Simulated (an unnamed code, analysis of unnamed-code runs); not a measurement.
# The vacancy V_B in BN (P6_3/mmc) at charge −1, part 2 of 2

Aim: the structure, spin and electronic states of V_B in BN (P6_3/mmc) with charge −1. The model is a cell of 96 host atoms with 1 B taken out.

unnamed code; plane-wave PAW DFT, LDA; relaxation and single points of a defect supercell at fixed charge in a uniform background.

So far: The structure; Geometry, LDA.

## (3) Levels and charges at this geometry

Level of this step: plane-wave PAW DFT, LDA; single point of a charged defect supercell on the structure relaxed with LDA (unnamed code).

This run also reports how far each state near the gap is spread, and the spin density at the nuclei.

Contents of qm1_M2.point/input.yaml:

```yaml
crystal:
  checkpoint: "../qm1_M2.relax_smeared.run"
  host: checkpoint
total_charge: -1
basis:
  ecutwfc: 420
  xc_grid: 2
hamiltonian:
  xc: lda
kpoints:
  mp_grid: { grid: [1, 1, 1] }
magnetization:
  spin_polarized: true
  initial_magnetization: 2
  spin_locking: { lock_magnetization: hard }
scf:
  occupations: { method: fermi_dirac, width: 0.01 }
  max_iter: 100
output:
  forces: true
  eigenvalues: true
  charged_corrections:
    epsilon: [4.79, 4.79, 2.73]
    static_epsilon: [6.56, 6.56, 3.17]
    defect_position: [0.5, 0.666667, 0.375]
  eigenstates: { localisation: true }
  populations: true
  efg: {}
  band_densities: [{ bands: [v1, v1] }, { bands: [c1, c1] }]
  write_density: true
  write_potential: true
  volumetric_format: npy
checkpoint:
  write: "../qm1_M2.point.run"
  compress: false
  write_wavefunctions: false
  write_every: 100000
```

Started as:

```
$ dft run input.yaml --threads 4 --pin off --max-ram 7536MiB --backend cpu --events-out ev --progress --plain --runs-dir out
```

Numbers of over 12 decimals in the logs are rounded to 6 here.

The program printed:

```text
[...]
crystal.checkpoint: the structure is that of <dir>, a `relax` run, at its step 10: its result, under lda at a charge of -1 e; 95 atoms read, 3 with a starting moment; this run starts in the magnetic order that was found there; [...]
[...]
Crystal: 95 atoms, lattice volume = 868.061 Å³
Basis set: ecut = 420 eV, 17007 PW (Γ), exchange–correlation on 120×120×180 points (8 copies of the dense FFT grid, shifted against one another)
Bands: 287, of which v1, the nominal top of the filled ones, is band 191 counted from 1 (190 counted from 0)
Symmetry: 1 space group operations
[...]
k-points: 1
[...]
Starting moments: Σ|m| = 2 μB on 3 of 95 sites
[...]
SCF iter   1: F=—  HF=-25160.979297 eV  |F-HF|=—  |Δ(HF+E_count)|=         —  Δρ=7.16e-2 (↑7.10e-2 ↓7.16e-2)  dr2=1.69e2  dr2_m=5.70e-1  M=2.000 μB ∫|m|=2.151 μB  β_m=0.30  ethr=3.10e-3  ⟨swp⟩=6.0  Hψ=2566  notcnv=0  defer=53
[...]
SCF iter  11: F=-25095.984599 eV  HF=-25095.984599 eV  |F-HF|=3.24e-10  |Δ(HF+E_count)|=   1.01e-8  Δρ=3.97e-7 (↑3.86e-7 ↓3.97e-7)  dr2=5.53e-9  dr2_m=6.95e-11  M=2.000 μB ∫|m|=2.196 μB  ethr=2.62e-11  ⟨swp⟩=32.5  Hψ=6800  notcnv=0
SCF 1 converged in 11 iterations: F = -25095.984599 eV  dr2 = 5.53e-9
[...]
SCF converged after 11 iterations
[...]
Magnetization: 2.0000 μB (192.0000 up, 190.0000 down)
Absolute magnetization: 2.1987 μB (∫|ρ↑−ρ↓|, with the PAW one-centre terms)
[...]
Per-site moments (μB) at R_I (Å): [(-5.7678911456964495e-5, 0.595759), (-5.760831114204175e-5, 0.595769), (-5.792423239562722e-5, 0.595771), [... 92 left out ...]
Free energy (F): -25095.984599 eV
[...]
Internal energy: -25095.984599 eV  (E = F + TS)
E sigma→0 (E₀):  -25095.984599 eV
Fermi energy:    5.942969 (↑ 6.782327, ↓ 5.900459) eV
[...]
--- Forces (eV/Å), atoms counted from 1 ---
  atom   1  B      0.00123621    -0.00279824    -0.00156281
  atom   2  B      0.00040185    -0.00080171    -0.00212023
  [... 3 atoms left out ...]
  atom   6  B      0.00137894    -0.00014112    -0.00271518
  [... 22 atoms left out ...]
  atom  29  B      0.00011321    -0.00227027     0.00031570
  atom  30  B     -0.00176952     0.00233977     0.00313634
  [... 5 atoms left out ...]
  atom  36  N     -0.00035160    -0.00007599     0.00579788
  [... 16 atoms left out ...]
  atom  53  B     -0.00265715     0.00345048    -0.00443739
  [... 6 atoms left out ...]
  atom  60  N      0.00138302     0.00348865    -0.00134026
  [... 15 atoms left out ...]
  atom  76  B      0.00046914     0.00197835     0.00035213
  atom  77  B      0.00087709     0.00255818     0.00005915
  [... 3 atoms left out ...]
  atom  81  N     -0.00169810    -0.00137387     0.00277915
  atom  82  N      0.00259639    -0.00284673     0.00146259
  [... 13 atoms left out ...]
  max |Σ_I F_I| component: 8.89e-7 eV/Å
--- PAW observables at the nuclei: V_zz in 10²¹ V/m², potentials from the cell's mean, atoms counted from 1 ---
  [... 10 lines on atoms farther from the defect left out ...]
  atom   6  B  V_zz =    +2.797192   η = 0.2719   by run symmetry: allowed
            electrostatic potential = -323.049300 V   contact ρ = 476.151359 e/Å³   contact ρ_s (e/Å³): all electrons +0.025930, valence +0.025325
  [... 44 lines on atoms farther from the defect left out ...]
  atom  29  B  V_zz =    +2.797239   η = 0.2719   by run symmetry: allowed
[...]
atom  30  B  V_zz =    +2.797283   η = 0.2721   by run symmetry: allowed
[...]
atom  36  N  V_zz =    +3.130470   η = 0.0377   by run symmetry: allowed
[...]
atom  53  B  V_zz =    +2.797213   η = 0.2723   by run symmetry: allowed
[...]
atom  60  N  V_zz =    -0.695520   η = 0.7821   by run symmetry: allowed
[...]
atom  76  B  V_zz =    +2.797243   η = 0.2719   by run symmetry: allowed
[...]
atom  77  B  V_zz =    +2.797197   η = 0.2722   by run symmetry: allowed
[...]
atom  81  N  V_zz =    +3.129653   η = 0.0374   by run symmetry: allowed
[...]
atom  82  N  V_zz =    +3.128801   η = 0.0374   by run symmetry: allowed
[...]
F Makov-Payne    = n/a  (the rows are of the electrons' constant alone; dft place-levels tells what screens the charge)
[...]
--- Band table (eV) ---
[...]
--- Löwdin populations: 95 sites ---
  site symbol       q [e]    m [muB]
     0      B      2.6188    -0.0003
     1      B      2.6188    -0.0003
  [... 3 atoms left out ...]
     5      B      2.6737    -0.0204
  [... 22 atoms left out ...]
    28      B      2.6737    -0.0204
    29      B      2.6737    -0.0204
  [... 5 atoms left out ...]
    35      N      5.2782     0.6024
  [... 16 atoms left out ...]
    52      B      2.6738    -0.0204
  [... 6 atoms left out ...]
    59      N      5.3408     0.0220
  [... 15 atoms left out ...]
    75      B      2.6737    -0.0204
    76      B      2.6738    -0.0204
  [... 3 atoms left out ...]
    80      N      5.2782     0.6023
    81      N      5.2782     0.6023
  [... 13 atoms left out ...]
  spilling = 0.007297 (of n_electrons = 382.000000)
--- Band densities, each state counted as filled ---
  window                                       electrons  max residual (eV)  cut levels
  bands: [v1, v1]                    1.000000 + 1.000000             4.1e-4           2
  bands: [c1, c1]                    1.000000 + 1.000000             4.1e-4           2
```

The job ended after 14 s (4 threads of AMD EPYC 9R45, shared host; peak memory 1.6 GiB).

The column dr2 measures how far the density is from self-consistency, as an energy; F and HF (Harris–Foulkes) agree once it is small.

From eigenstates.tsv, first k-point; energies on the run's zero. The participation number counts the atoms that a state is spread over, of 95; bands count from 0.

| spin | band | energy (eV) | occupation | participation | largest share on | share |
| --- | --- | --- | --- | --- | --- | --- |
| down | 184 | 4.313 | 1.00 | 11.9 | N11 | 0.17 |
| down | 185 | 4.314 | 1.00 | 11.9 | N59 | 0.18 |
| down | 186 | 4.326 | 1.00 | 24.7 | N78 | 0.08 |
| down | 187 | 4.668 | 1.00 | 11.5 | N35 | 0.12 |
| down | 188 | 5.253 | 1.00 | 8.8 | N82 | 0.25 |
| down | 189 | 5.253 | 1.00 | 8.8 | N81 | 0.26 |
| down | 190 | 6.548 | 0.00 | 3.8 | N36 | 0.46 |
| down | 191 | 6.548 | 0.00 | 3.8 | N82 | 0.41 |
| down | 192 | 8.228 | 0.00 | 28.3 | B64 | 0.09 |
| down | 193 | 8.228 | 0.00 | 27.9 | B16 | 0.08 |
| down | 194 | 8.241 | 0.00 | 23.3 | B87 | 0.11 |
| up | 186 | 4.279 | 1.00 | 20.3 | N78 | 0.09 |
| up | 187 | 4.493 | 1.00 | 12.2 | N35 | 0.14 |
| up | 188 | 5.025 | 1.00 | 9.6 | N82 | 0.21 |
| up | 189 | 5.025 | 1.00 | 9.6 | N81 | 0.22 |
| up | 190 | 5.338 | 1.00 | 4.4 | N36 | 0.43 |
| up | 191 | 5.338 | 1.00 | 4.4 | N82 | 0.37 |
| up | 192 | 8.228 | 0.00 | 28.2 | B64 | 0.09 |
| up | 193 | 8.228 | 0.00 | 27.8 | B16 | 0.08 |
| up | 194 | 8.240 | 0.00 | 23.4 | B87 | 0.11 |
| up | 195 | 8.428 | 0.00 | 12.2 | B17 | 0.10 |
| up | 196 | 8.432 | 0.00 | 12.2 | B16 | 0.14 |

Under LDA at the zone centre alone, the highest filled state is spin up, spread over 4 of 95 atoms, and the lowest empty one, 1.21 eV above it, is spin down, spread over 4 of 95 atoms.

Löwdin populations of the atoms near the centre, and their excess over far atoms of the same element, which can also hold differences between inequivalent host sites (the log counts sites from 0):

| atom | distance from the centre (Å) | electrons | excess |
| --- | --- | --- | --- |
| N81 | 1.52 | 5.278 | -0.055 |
| N82 | 1.52 | 5.278 | -0.055 |
| N36 | 1.53 | 5.278 | -0.055 |
| B53 | 2.48 | 2.674 | 0.057 |
| B30 | 2.48 | 2.674 | 0.057 |
| B77 | 2.49 | 2.674 | 0.057 |
| B29 | 2.49 | 2.674 | 0.057 |
| B76 | 2.49 | 2.674 | 0.057 |

The largest moments in the atoms' spheres: N36 0.31, N82 0.31, N81 0.31, N10 0.03, N11 0.03, N59 0.03 μB.

Contact couplings A = (2/3) μ0 ge μB gN μN ρs / (2S h), for each element's most abundant magnetic isotope:

| atom | isotope | distance from the centre (Å) | contact spin density (e/Å³) | A (MHz) |
| --- | --- | --- | --- | --- |
| N81 | 14N | 1.52 | 1.71 | 40.9 |
| N82 | 14N | 1.52 | 1.71 | 40.9 |
| N36 | 14N | 1.53 | 1.71 | 40.9 |
| B54 | 11B | 5.00 | -0.0404 | -4.3 |
| B5 | 11B | 5.00 | -0.0404 | -4.3 |
| N34 | 14N | 3.83 | 0.147 | 3.5 |
| N59 | 14N | 3.82 | 0.147 | 3.5 |
| N10 | 14N | 3.83 | 0.147 | 3.5 |
| N11 | 14N | 3.83 | 0.147 | 3.5 |
| N12 | 14N | 3.82 | 0.147 | 3.5 |

Spin density in the ab plane at fractional z = 0.375, through the centre, with atoms of B and N within 0.45 Å of it.

Values in units of 1e-1 e/Å³, 13 rows by 16 columns, each cell a mean:
```
0.0 0.1 0.1 0.0 0.2 0.6 0.1 0.4 1.3 0.6 0.0 0.0 0.0 0.2 0.1 0.0
0.3 0.2 0.0 0.0 0.1 0.1 0.3 2.2 4.0 0.7 0.0 0.0 0.0 0.0 0.1 0.3
0.2 0.1 0.0 0.0 0.0 0.0 0.2 4.2 6.9 0.9 0.2 0.1 0.1 0.1 0.1 0.6
0.0 0.0 0.1 0.2 0.0 0.0 0.4 1.2 0.5 0.7 3.8 1.9 1.4 0.3 0.0 0.1
0.0 0.0 0.2 0.0 0.0 0.1 0.4 0.2 0.2 3.0 6.4 3.6 1.0 0.1 0.0 0.0
0.0 0.0 0.1 0.0 0.1 3.3 4.4 0.7 0.2 0.6 0.3 0.4 0.1 0.3 0.1 0.0
0.0 0.0 0.0 0.3 2.1 4.6 2.8 0.2 0.0 0.0 0.0 0.1 0.4 0.5 0.2 0.0
0.3 0.2 0.1 0.9 2.8 0.7 0.0 0.0 0.0 0.1 0.0 0.0 0.1 0.2 0.1 0.0
0.5 0.2 0.0 0.2 0.3 0.0 0.0 0.2 0.2 0.1 0.0 0.0 0.0 0.0 0.1 0.3
0.1 0.0 0.1 0.2 0.1 0.0 0.1 0.1 0.0 0.0 0.1 0.2 0.1 0.0 0.1 0.2
0.0 0.1 0.3 0.5 0.1 0.0 0.0 0.0 0.0 0.1 0.3 0.3 0.0 0.0 0.0 0.0
0.0 0.1 0.3 0.1 0.0 0.1 0.1 0.0 0.0 0.1 0.5 0.2 0.0 0.0 0.0 0.0
0.0 0.1 0.1 0.1 0.2 0.4 0.3 0.0 0.0 0.1 0.0 0.0 0.1 0.2 0.1 0.0
```
Columns run along a (8.7 Å), rows up along b (8.7 Å). Atoms in or near the plane, at fractional coordinates: B at (0.00, 0.17), B at (0.17, 0.00), B at (0.33, 0.34), N at (0.00, 0.33), N at (0.17, 0.17), N at (0.33, 0.00), B at (0.00, 0.67), B at (0.17, 0.50), B at (0.33, 0.83), N at (0.00, 0.83), N at (0.17, 0.67), N at (0.32, 0.49), B at (0.50, 0.17), B at (0.67, 0.00) and more.

Electrostatic potential energy in the ab plane at fractional z = 0.375, through the centre, with atoms of B and N within 0.45 Å of it. With pseudopotentials it is smooth inside the atoms' cores, unlike the true potential.

Ten even steps from '_' (-61 eV) to '@' (11 eV), each cell a mean:
```
@@%%++..::**++....**@@@@@@%%++....**++....**@@@@
%%##**++##%%**++**##%%%%##****++**%%**++**##%%@@
::--##%%@@@@%%**--==**++..--##%%@@@@%%++--==##**
__--##@@@@@@##::__--++..__--%%@@@@@@**::__--**..
..**%%@@@@%%++..::++++..::##@@@@@@%%++..::**++..
**##%%@@%%##**++**%%##**%%@@@@@@%%##++++##%%**++
----##**::--##%%@@@@@@@@@@@@@@##--::**%%@@@@%%**
__--++..__--%%@@@@@@@@@@@@@@%%--__..##@@@@@@##::
::**++....**@@@@@@@@@@@@@@@@**::..++%%@@@@%%++..
**%%**++++##%%@@%%%%@@@@@@@@##++++**%%%%%%##**++
@@@@%%**----##**==++%%@@@@@@%%**----##**----##%%
@@@@##::__::++..__--%%@@@@@@**::__--**..__::##@@
@@%%++..::++==__..**@@@@@@%%++..::**++....**%%@@
%%##**++##%%++==++##%%@@%%##**++##%%**++++##%%%%
::--##%%@@@@%%++----##**----##%%@@@@%%++----##**
__--%%@@@@@@##::__--**::__--##@@@@@@##::__--++..
..**%%@@@@%%++..::++++....**%%@@@@%%++..::++++..
**##%%@@%%##**++##%%**==++##%%@@%%##**++##%%**++
----##**::--##%%@@@@%%**----##**::--##%%@@@@%%**
__--++..__::%%@@@@@@##::__--++..__::%%@@@@@@##::
::**++....**@@@@@@%%++..::**++....**@@@@@@%%++..
**%%**++++##%%%%%%##**++##%%**++++##%%%%%%##**++
@@@@%%**----##**----##%%@@@@%%**--==##**----**%%
@@@@##::__::**..__::%%@@@@@@##::__--**..__::##@@
```
Columns run along a (8.7 Å; values clipped at the 3rd and 97th percentile), rows up along b (8.7 Å). Atoms in or near the plane, at fractional coordinates: B at (0.00, 0.17), B at (0.17, 0.00), B at (0.33, 0.34), N at (0.00, 0.33), N at (0.17, 0.17), N at (0.33, 0.00), B at (0.00, 0.67), B at (0.17, 0.50), B at (0.33, 0.83), N at (0.00, 0.83), N at (0.17, 0.67), N at (0.32, 0.49), B at (0.50, 0.17), B at (0.67, 0.00) and more.

Valence density in the ab plane at fractional z = 0.375, through the centre, with atoms of B and N within 0.45 Å of it. It is the smooth field of the valence electrons, not physical close to the nuclei.

Ten even steps from '_' (0.1 e/Å³) to '@' (3.7 e/Å³), each cell a mean:
```
__..::....--++@@%%==..____..::....::++@@%%==..__
::----::....--++==::....--====::....--++==::....
####--..____..::::::::++%%%%==..____..::::..::==
@@##::______......::++@@@@**::______......::==%%
@@==..____..::....--++%%**::______..::....::++@@
++::....::----::....::--..______..--==::....--++
::..::==####--..______________::**%%==..____..::
__::++@@@@##::______________::**@@%%::______....
..--**@@%%==..______________--%%@@++..____..::..
....--++++::........________::++++::....::----::
____..::::..::==++==..______..--::::::==####==..
____....__::++@@@@**..______....__::==%%@@##::__
__..::....--**@@@@==..____..::....::++@@%%==..__
::----::..::==**++::....::----::....--++++::....
####--..__..::--::..::==####--..____..--::..::==
@@##::______......::==%%@@##::______......::++%%
@@==..____..::....::++@@@@==..____..::....--++@@
++::....::----::....--**++::....::----::....--++
::..::==####--..____..--::..::==####--..____..::
__::++%%@@##::______....__::++%%@@##::______....
..--++@@@@==..____..::....::++@@%%==..____..::..
....--++++::....::----::....--++++::....::----::
____..--::..::==####--..____..::::..::==####==..
____....__::++@@@@##::______....__::==@@@@##::__
```
Columns run along a (8.7 Å), rows up along b (8.7 Å). Atoms in or near the plane, at fractional coordinates: B at (0.00, 0.17), B at (0.17, 0.00), B at (0.33, 0.34), N at (0.00, 0.33), N at (0.17, 0.17), N at (0.33, 0.00), B at (0.00, 0.67), B at (0.17, 0.50), B at (0.33, 0.83), N at (0.00, 0.83), N at (0.17, 0.67), N at (0.32, 0.49), B at (0.50, 0.17), B at (0.67, 0.00) and more.

From the caveats of place-levels on the LDA run of this state at the zone centre alone, each cut to its opening words:

- charge −1 (2 μB): it parts from the run at its places by a charge that spreads by about 1.5 Å along one vector (1.3 Å or more is wide), by the spins about the atoms, where the [...]
- charge −1 (2 μB): its only k-point is the zone centre, where a defect's energies can be off by tenths of an eV or more
- charge −1 (2 μB): the far atoms show a dipole or second moment of the defect's charge, for which the correction takes or leaves out 0.059 eV: further moments aren't read, and [...]
- charge −1 (2 μB): it set out from the moments of a save, which an earlier run chose

## (4) Results

| Item | Value |
| --- | --- |
| charge | −1 |
| total moment | 2.00 μB, locked in the input |
| energy gained in the first finished relaxation of this state as set up | 5.08 eV, from the randomly displaced start |
| largest displacement from the ideal sites | 0.11 Å |
| atoms nearest to the centre | N 1.52, N 1.52, N 1.53, B 2.48, B 2.48, B 2.49, B 2.49, B 2.49, B 2.49 Å |
| highest filled state at the first k-point | spin up, spread over 4 of 95 atoms |
| lowest empty state at the first k-point | 1.21 eV above it, spin down, spread over 4 of 95 atoms |
| largest contact hyperfine coupling | 41 MHz (14N, N81) |

At charge −1 the cell relaxes by 5.08 eV from its start (a figure that depends in part on that start) in its first finished relaxation; after the last one (LDA) atoms stand up to 0.11 Å from the ideal sites; at the first k-point the highest filled state is spread over 4 of 95 atoms and the lowest empty one lies 1.21 eV above it. place-levels (LDA) holds charge −1 at 2 μB. The energy fell by 5.078 eV from the randomly displaced start; against the sites as typed, B27 ends farthest off, by 0.11 Å, once the mean shift is taken out. Against a neutral run at the same places, place-levels reads the difference in charge as wide (1.52 Å where it is widest against the cell, wide from 1.30 Å); the carrier so read can be that of either run. Limits: sampling at the zone centre alone can move energies of charged and open-shell states by tenths of an eV or more in cells of this size; the images are only 8.7 Å apart; LDA makes the gap too small and tends to spread out bound carriers.

[Logs are printed without paths, hosts, clocks, repeated set-up lines and the standing remarks that a program may print on its own settings, such as how far it seeks lower states.]

[Hosts, paths, dates, database ids (printed as entryN), source tags and the programs' standing remarks are cut or masked in the printed files.]

[A defect's name tells the site on which it was built; relaxed atoms can leave that site.]

[For some hosts the program warned that the k-mesh of the response run may be too coarse for force constants and the static dielectric constant; such warnings are not shown here.]
